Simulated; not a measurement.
# From LDA to G0W0: BiOBr (P4/nmm)

Wanted: the gap of BiOBr (P4/nmm) with a many-body correction, and the time that it takes.

Calculated with an electronic-structure code; LDA, then G0W0 on it, plane waves, PAW.

The database entry behind the starting cell differs from later determinations by our own check (0.1 to 0.3 % short, probably kX units), so it need not match the best structure at ambient conditions.

## 1. Set-up

It takes space group P4/nmm (No. 129, tetragonal). The conventional cell has a = 3.916 Å, b = 3.916 Å, c = 8.077 Å, α = 90.00°, β = 90.00°, γ = 90.00°. Bi has 4 O at 2.32 Å and 4 Br at 3.18 Å nearest. Nearest to Br lie 4 Bi at 3.18 Å. O has 4 Bi at 2.32 Å nearest. Farther neighbours and most contacts between anions are not listed.

The cell and positions come from the Crystallography Open Database and are kept as given unless a step says otherwise. Spin-orbit coupling is left out unless a step names it. The default PAW set here is soft_2. Its files were made with PBE.

## 2. The LDA band structure

Levels along a band path and on the mesh show where this functional puts the band edges.

This step: DFT, LDA, plane waves, PAW.

input.yaml

```yaml
crystal:
  lattice:
    - [3.916, 0.0, 0.0]
    - [0.0, 3.916, 0.0]
    - [0.0, 0.0, 8.077]
  atoms:
    - { symbol: Bi, position: [0.0, 0.5, 0.154] }
    - { symbol: Bi, position: [0.5, 0.0, 0.846] }
    - { symbol: Br, position: [0.0, 0.5, 0.653] }
    - { symbol: Br, position: [0.5, 0.0, 0.347] }
    - { symbol: O, position: [0.0, 0.0, 0.0] }
    - { symbol: O, position: [0.5, 0.5, 0.0] }
kpoints:
  mp_grid: { grid: [6, 6, 4] }
  band_path:
    path:
      - [[0.0, 0.0, 0.0], [0.0, 0.5, 0.0], [0.5, 0.5, 0.0], [0.0, 0.0, 0.0], [0.0, 0.0, 0.5], [0.0, 0.5, 0.5], [0.5, 0.5, 0.5], [0.0, 0.0, 0.5]]
      - [[0.0, 0.5, 0.0], [0.0, 0.5, 0.5]]
      - [[0.5, 0.5, 0.0], [0.5, 0.5, 0.5]]
    npoints: 10
hamiltonian:
  xc: lda
scf:
  occupations: { method: fermi_dirac, width: 0.02 }
  n_extra_bands: 6
output:
  eigenvalues: true
  forces: true
  stress: true
  write_density: true
  write_potential: true
  elf: true
  volumetric_format: npy
```

The run is started by

```console
$ dft run input.yaml --threads 3 --pin off --max-ram 64512MiB --backend cuda --events-out ev --progress --plain --runs-dir out --devices 1 --max-vram 24GiB  # rebuilt from the run's record
```

Numbers of over 12 decimals in the logs are rounded to 6 here.

Log:

```text
scf.n_extra_bands = 6 over 28 filled bands (N_el = 56.0): the run solves 34 bands
GPUs: using 1 of 1 available (devices: 1).
Engine: dft, x86_64-unknown-linux-gnu
Pseudopotentials: kind: paw
Pseudopotential: Bi, paw, valence charge 15, recommended cutoff 420 eV (normal), Bi.paw
Pseudopotential: Br, paw, valence charge 7, recommended cutoff 420 eV (normal), Br.paw
Pseudopotential: O, paw, valence charge 6, recommended cutoff 420 eV (normal), O.paw
Functional definition: SPW92
  exchange = slater_x
  correlation = pw_c
device memory: the entry about to start is reckoned to put 1.8 GiB on a device that reports 70.5 GiB free (of which the cap on the GPU budget leaves the run 24.0 GiB)
GPU FFT provider: cuFFT
GPU libraries: cuBLAS 13.8.2, cuFFT 12.4.0, cuSOLVER 12.3.4
Crystal: 6 atoms, lattice volume = 123.861 Å³
Basis set: ecut = 420 eV, 2419 PW (Γ)
Bands: 34, of which v1, the nominal top of the filled ones, is band 28 counted from 1 (27 counted from 0)
Symmetry: 16 space group operations
Space group: P4/nmm (ITA 129), of the structure as read, at distance tolerance 5.0e-5 Å
k-points: 30 of 144
Non-local potential: Bi, projectors of the file, l = 0: 2, l = 1: 2, l = 2: 2, l = 3: 2
Non-local potential: Br, projectors of the file, l = 0: 2, l = 1: 2, l = 2: 2
Non-local potential: O, projectors of the file, l = 0: 2, l = 1: 2, l = 2: 1
PAW form: soft (Blöchl's): semilocal exchange-correlation on the pseudo side does not see the compensation charge
PAW frozen core: Bi, regenerated for the run's functional, and the local potential with it (the file was generated under x = pbe(κ = 0.804, μ = 0.219515), c = pbe(β = 0.066725))
PAW frozen core: Br, regenerated for the run's functional, and the local potential with it (the file was generated under x = pbe(κ = 0.804, μ = 0.219515), c = pbe(β = 0.066725))
PAW frozen core: O, regenerated for the run's functional, and the local potential with it (the file was generated under x = pbe(κ = 0.804, μ = 0.219515), c = pbe(β = 0.066725))
PAW one-centre angular grid: Bi, 590 points (default); XC on 64 Gauss nodes
PAW one-centre angular grid: Br, 110 points (default); XC on 64 Gauss nodes
PAW one-centre angular grid: O, 110 points (default); XC on 64 Gauss nodes
Initial density: superposition of atomic densities (neutral atoms: chi_scale 0, normalization atom), corrected by the library's trained network
Initial wavefunctions: pseudopotential atomic-orbital guess
GPU buffer pool allocated for 39366 grid points (all kernels)
GPU transforms: local potential and band sums: pruned to the plane-wave sphere, on 27×27×54
Functional: x = slater, c = lda
SCF iter   1: F=—  HF=-30671.933052 eV  |F-HF|=—  |Δ(HF+E_count)|=         —  Δρ=1.13e-2  dr2=1.46e-1  ethr=1.77e-3  ⟨swp⟩=7.9  Hψ=4747  notcnv=0
preconditioner: auto → Resta (q_TF=auto, 2.390 Å⁻¹)  ε∞=3.4  [insulator: Δε(μ)=2.014 eV  Ē_g=16.276 eV  σ=0.020 eV  W_gap=1.00  n_scr=30 (ndim 8)  ℏωp=25.0 eV  f_vac=0.002  D(μ)=0.00/eV (n_scr^D=0)  ε∞_Penn≈3.4]
SCF iter   2: F=—  HF=-30671.904949 eV  |F-HF|=—  |Δ(HF+E_count)|=   2.81e-2  Δρ=4.39e-3  dr2=2.49e-2  ethr=2.61e-4  ⟨swp⟩=2.1  Hψ=1725  notcnv=0  defer=60
SCF iter   3: F=—  HF=-30671.899317 eV  |F-HF|=—  |Δ(HF+E_count)|=   5.63e-3  Δρ=8.69e-4  dr2=9.94e-4  ethr=4.45e-5  ⟨swp⟩=2.2  Hψ=1541  notcnv=0  defer=60
SCF iter   4: F=—  HF=-30671.898985 eV  |F-HF|=—  |Δ(HF+E_count)|=   3.32e-4  Δρ=9.61e-5  dr2=2.12e-5  ethr=1.77e-6  ⟨swp⟩=3.0  Hψ=1494  notcnv=0  defer=60
SCF iter   5: F=—  HF=-30671.899149 eV  |F-HF|=—  |Δ(HF+E_count)|=   1.64e-4  Δρ=3.24e-5  dr2=1.21e-6  ethr=3.79e-8  ⟨swp⟩=2.5  Hψ=1888  notcnv=0  defer=60
SCF iter   6: F=-30671.899149 eV  HF=-30671.899149 eV  |F-HF|=6.51e-8  |Δ(HF+E_count)|=   3.66e-8  Δρ=6.80e-6  dr2=9.05e-8  ethr=1.79e-10  ⟨swp⟩=16.7  Hψ=10252  notcnv=0
SCF 1 converged in 6 iterations: F = -30671.899149 eV  dr2 = 9.05e-8
  greatest PAW one-centre occupation: 0.991 electrons in one spin orbital (limit 2), on the Bi atom at site 0 (counted from 0), in its partial waves of l = 2
device memory: the entry about to start is reckoned to put 4.3 GiB on a device that reports 71.0 GiB free (of which the cap on the GPU budget leaves the run 24.0 GiB)
NSCF: frozen V_eff on 93 k-points, pencils in batches of 32, up to order 152
SCF converged after 6 iterations
Free energy (F): -30671.899149 eV
Harris-Foulkes:  -30671.899149 eV  (|F-HF|=6.51e-8)
Internal energy: -30671.899149 eV  (E = F + TS)
E sigma→0 (E₀):  -30671.899149 eV
Fermi energy:    8.306097 eV
--- Per-component energies (eV) ---
  E_band       = -239.445950
  E_kinetic    = 1219.259034
  E_local      = -5452.994210  (includes V_loc(G=0)·N_el)
  E_nonlocal   = 1379.491108
  E_hartree    = 1989.996216
  E_xc         = -970.776235
  E_vxc        = -688.183022  (∫ρ·V_xc dr)
  E_paw        = -25321.046113  (= ΣΔE_a)
  E_vpaw       = -676.998164  (= ΣTr[D̂ρ^β])
  E_aug_tail   = 0.003955  (compensation charges beyond the density's cutoff)
  E_ewald      = -3516.430001
  E_core_change = 0.597096  (= ΣΔE_core)
  E_smearing   = -0.000000  (= −TS)
  E_closure    = 0.000000  (closes the sum)
  Σ components = -30671.899149   (vs F -30671.899149, Δ=0.00e0)
--- Forces (eV/Å), atoms counted from 1 ---
  atom   1  Bi     0.00000000     0.00000000    -0.05463397
  atom   2  Bi    -0.00000000     0.00000000     0.05463397
  atom   3  Br    -0.00000000     0.00000000     0.19224216
  atom   4  Br     0.00000000     0.00000000    -0.19224216
  atom   5  O      0.00000000     0.00000000     0.00000000
  atom   6  O     -0.00000000     0.00000000     0.00000000
  max |Σ_I F_I| component: 1.11e-16 eV/Å
--- Stress (GPa, compression-positive) ---
       -2.780043       0.000000      -0.000000
        0.000000      -2.780043       0.000000
       -0.000000       0.000000      -2.137687
  P = ⅓ Tr σ = -2.5659 GPa (-25.659 kbar)
--- Band table (eV; the first three rows and the last of 30) ---
  k-point 0: bands = [... 24 lower, 6.2317, 6.5008, 6.5008, 6.5691, 9.5244, 10.4353, 12.1103, 12.1103, ... 2 higher]
  k-point 1: bands = [... 24 lower, 6.2004, 6.6893, 6.6893, 6.8463, 9.3956, 10.0655, 12.0210, 12.0210, ... 2 higher]
  k-point 2: bands = [... 24 lower, 6.3014, 6.8157, 6.8157, 7.1213, 9.3356, 9.6180, 11.9350, 11.9350, ... 2 higher]
  k-point 29: bands = [... 24 lower, 6.1463, 6.1463, 6.2267, 6.2267, 11.2201, 11.2201, 12.4926, 12.4926, ... 2 higher]
```

The job ended after 2.9 s (1 × NVIDIA H100 80GB HBM3 (shared by 3 runs) with 3 threads of AMD EPYC 7R13 (Zen 3), shared host; peak memory 1 GiB; 3.7 s of CPU time).

This step gave:

```
pressure             : -2.566 GPa
filled bands         : 28
gap                  : 2.039 eV
valence top at       : k = (0.000, 0.400, 0.500)
conduction bottom at : k = (0.000, 0.000, 0.400)
least direct gap     : 2.214 eV
```

Over mesh and path the gap is 2.039 eV, from k = (0.000, 0.400, 0.500) to k = (0.000, 0.000, 0.400). The least direct gap found is 2.214 eV, at k = (0.000, 0.000, 0.500). On the 6×6×4 mesh alone the same run gives 2.110 eV, so that mesh misses an edge of LDA: 2.110 − 2.039 = +0.071 eV.

The electronic bands at the labelled points (eV, zero at the top of the highest nominally filled band):

| point | band 25 | band 26 | band 27 | band 28 | band 29 | band 30 | band 31 | band 32 |
| --- | --- | --- | --- | --- | --- | --- | --- | --- |
| Γ | -1.06 | -0.79 | -0.79 | -0.72 | 2.23 | 3.14 | 4.82 | 4.82 |
| halfway | -0.64 | -0.58 | -0.34 | -0.16 | 3.78 | 4.04 | 4.11 | 4.59 |
| X | -0.55 | -0.55 | -0.16 | -0.16 | 4.22 | 4.22 | 4.76 | 4.76 |
| halfway | -0.97 | -0.97 | -0.97 | -0.97 | 3.91 | 3.91 | 4.83 | 4.83 |
| M | -1.07 | -1.07 | -0.80 | -0.80 | 3.23 | 3.23 | 4.98 | 4.98 |
| halfway | -0.88 | -0.52 | -0.40 | -0.37 | 3.35 | 4.37 | 4.74 | 4.77 |
| Γ | -1.06 | -0.79 | -0.79 | -0.72 | 2.23 | 3.14 | 4.82 | 4.82 |
| halfway | -1.09 | -0.60 | -0.60 | -0.45 | 2.10 | 2.77 | 4.73 | 4.73 |
| Z | -0.99 | -0.48 | -0.48 | -0.17 | 2.04 | 2.33 | 4.64 | 4.64 |
| halfway | -0.93 | -0.52 | -0.42 | -0.26 | 3.58 | 3.83 | 4.66 | 4.70 |
| R | -0.56 | -0.56 | -0.12 | -0.12 | 4.04 | 4.04 | 4.80 | 4.80 |
| halfway | -1.10 | -1.10 | -0.51 | -0.51 | 3.52 | 3.52 | 5.27 | 5.27 |
| A | -1.15 | -1.15 | -1.07 | -1.07 | 3.93 | 3.93 | 5.20 | 5.20 |
| halfway | -1.18 | -1.05 | -0.36 | -0.30 | 3.00 | 4.22 | 4.96 | 5.12 |
| Z | -0.99 | -0.48 | -0.48 | -0.17 | 2.04 | 2.33 | 4.64 | 4.64 |
| jump to X | -0.55 | -0.55 | -0.16 | -0.16 | 4.22 | 4.22 | 4.76 | 4.76 |
| halfway | -0.55 | -0.55 | -0.14 | -0.14 | 4.13 | 4.13 | 4.78 | 4.78 |
| R | -0.56 | -0.56 | -0.12 | -0.12 | 4.04 | 4.04 | 4.80 | 4.80 |
| jump to M | -1.07 | -1.07 | -0.80 | -0.80 | 3.23 | 3.23 | 4.98 | 4.98 |
| halfway | -1.07 | -1.07 | -0.97 | -0.97 | 3.55 | 3.55 | 5.09 | 5.09 |
| A | -1.15 | -1.15 | -1.07 | -1.07 | 3.93 | 3.93 | 5.20 | 5.20 |

Electrostatic potential energy in the ac plane at fractional y = 0.000, with atoms of Bi and Br and O within 0.2 Å of it. With pseudopotentials it is smooth inside the atoms' cores, unlike the true potential.

Ten even steps from '_' (-71 eV) to '@' (14 eV), each cell a mean:
```
--==##@@%%####**##%%%%%%**==
**##%%%%##==::::--++##%%%%##
@@@@@@%%++..______::**%%@@@@
@@@@@@##==________..++%%@@@@
@@@@@@%%**::______--**%%@@@@
@@@@@@%%##++----==**%%@@@@@@
@@@@@@@@%%%%######%%@@@@@@@@
@@@@@@@@@@@@@@@@@@@@@@@@@@@@
@@@@@@@@@@@@@@@@@@@@@@@@@@@@
@@@@@@@@@@@@@@@@@@@@@@@@@@@@
@@@@@@@@@@@@@@@@@@@@@@@@@@@@
@@@@@@@@@@@@@@@@@@@@@@@@@@@@
@@@@@@@@@@@@%%%%%%@@@@@@@@@@
@@@@@@@@%%**==--==##@@@@@@@@
@@@@@@@@**::______==##@@@@@@
@@@@@@@@**..______--##@@@@@@
@@@@@@@@##--..__..==%%@@@@@@
@@@@@@@@@@##++==++%%@@@@@@@@
@@@@@@@@@@@@%%%%@@@@@@@@@@@@
@@@@@@@@@@@@@@@@@@@@@@@@@@@@
@@@@@@@@@@@@@@@@@@@@@@@@@@@@
%%%%@@@@@@@@@@@@@@@@@@@@@@%%
==++%%@@@@@@@@@@@@@@@@@@##++
::==**@@@@@@%%%%@@@@@@%%++--
```
Columns run along a (3.9 Å; values clipped at the 3rd and 97th percentile), rows up along c (8.1 Å). Atoms in or near the plane, at fractional coordinates: Bi at (0.50, 0.85), Br at (0.50, 0.35), O at (0.00, 0.00).

ELF in the ac plane at fractional y = 0.000, with atoms of Bi and Br and O within 0.2 Å of it. It is the smooth field of the valence electrons, not physical close to the nuclei.

Values, 24 rows by 14 columns, each cell a mean:
```
0.59 0.74 0.79 0.51 0.24 0.27 0.35 0.38 0.34 0.24 0.28 0.62 0.81 0.70
0.79 0.78 0.60 0.31 0.29 0.38 0.35 0.32 0.36 0.36 0.26 0.38 0.69 0.79
0.59 0.49 0.29 0.26 0.38 0.29 0.16 0.15 0.18 0.35 0.35 0.24 0.35 0.52
0.17 0.14 0.18 0.34 0.43 0.23 0.14 0.35 0.13 0.32 0.43 0.28 0.15 0.15
0.05 0.07 0.19 0.37 0.48 0.36 0.19 0.14 0.22 0.42 0.47 0.32 0.13 0.06
0.04 0.05 0.15 0.33 0.46 0.49 0.44 0.41 0.45 0.50 0.43 0.27 0.10 0.05
0.04 0.05 0.09 0.20 0.37 0.47 0.49 0.50 0.49 0.44 0.32 0.16 0.07 0.05
0.05 0.04 0.05 0.08 0.16 0.29 0.37 0.39 0.36 0.25 0.13 0.07 0.05 0.04
0.04 0.04 0.03 0.04 0.05 0.08 0.11 0.12 0.10 0.07 0.04 0.03 0.03 0.04
0.03 0.03 0.02 0.02 0.02 0.03 0.04 0.04 0.04 0.03 0.02 0.02 0.02 0.03
0.02 0.02 0.02 0.03 0.08 0.18 0.26 0.29 0.24 0.14 0.06 0.03 0.02 0.02
0.01 0.02 0.06 0.18 0.41 0.62 0.71 0.74 0.70 0.56 0.34 0.14 0.04 0.02
0.02 0.05 0.21 0.50 0.73 0.84 0.88 0.88 0.87 0.81 0.68 0.42 0.13 0.03
0.03 0.11 0.44 0.73 0.85 0.87 0.80 0.74 0.82 0.88 0.83 0.66 0.32 0.08
0.05 0.18 0.58 0.80 0.86 0.62 0.20 0.09 0.29 0.75 0.86 0.76 0.44 0.12
0.06 0.20 0.60 0.81 0.85 0.46 0.06 0.01 0.10 0.65 0.86 0.77 0.47 0.14
0.05 0.17 0.54 0.78 0.86 0.68 0.30 0.16 0.38 0.78 0.85 0.73 0.41 0.12
0.04 0.10 0.35 0.65 0.81 0.85 0.82 0.79 0.83 0.85 0.78 0.57 0.24 0.08
0.04 0.05 0.14 0.35 0.60 0.75 0.80 0.81 0.79 0.71 0.54 0.28 0.10 0.05
0.09 0.08 0.07 0.10 0.24 0.43 0.54 0.57 0.52 0.37 0.19 0.09 0.07 0.08
0.39 0.32 0.18 0.08 0.06 0.09 0.14 0.16 0.13 0.07 0.06 0.10 0.23 0.35
0.76 0.72 0.55 0.30 0.10 0.04 0.03 0.03 0.03 0.05 0.14 0.37 0.63 0.74
0.72 0.78 0.75 0.54 0.22 0.07 0.05 0.05 0.05 0.10 0.30 0.62 0.78 0.76
0.37 0.64 0.80 0.62 0.27 0.13 0.15 0.16 0.14 0.15 0.36 0.71 0.79 0.57
```
Columns run along a (3.9 Å), rows up along c (8.1 Å). Atoms in or near the plane, at fractional coordinates: Bi at (0.50, 0.85), Br at (0.50, 0.35), O at (0.00, 0.00).

(Continued in part 2 of 2.)

[Paths, hosts, dates, memory and timing lines, banners, echoed tables and standing remarks are left out of the program output.]

[Logs are printed without paths, hosts, clocks, repeated set-up lines and the standing remarks that a program may print on its own settings, such as how far it seeks lower states.]

[Runs of the session that timed out or met a known fault of the program may be left out.]

[Cells called generated may have been cut or substituted from an entry of the Crystallography Open Database or the Materials Project.]

[Hosts, paths, dates, database ids (printed as entryN), source tags and the programs' standing remarks are cut or masked in the printed files.]

[Where an RPA ε∞ is given, it is that of the G0W0 mesh and is not shown converged in it. Names of k-points follow the symmetry that the program found, which can be lower than the space group named. Band edges on a path are those of the sampled points; other points can move an edge, and change direct to indirect where valleys lie close.]

[Hybrid gaps are those of their k-mesh and are not shown converged in it.]
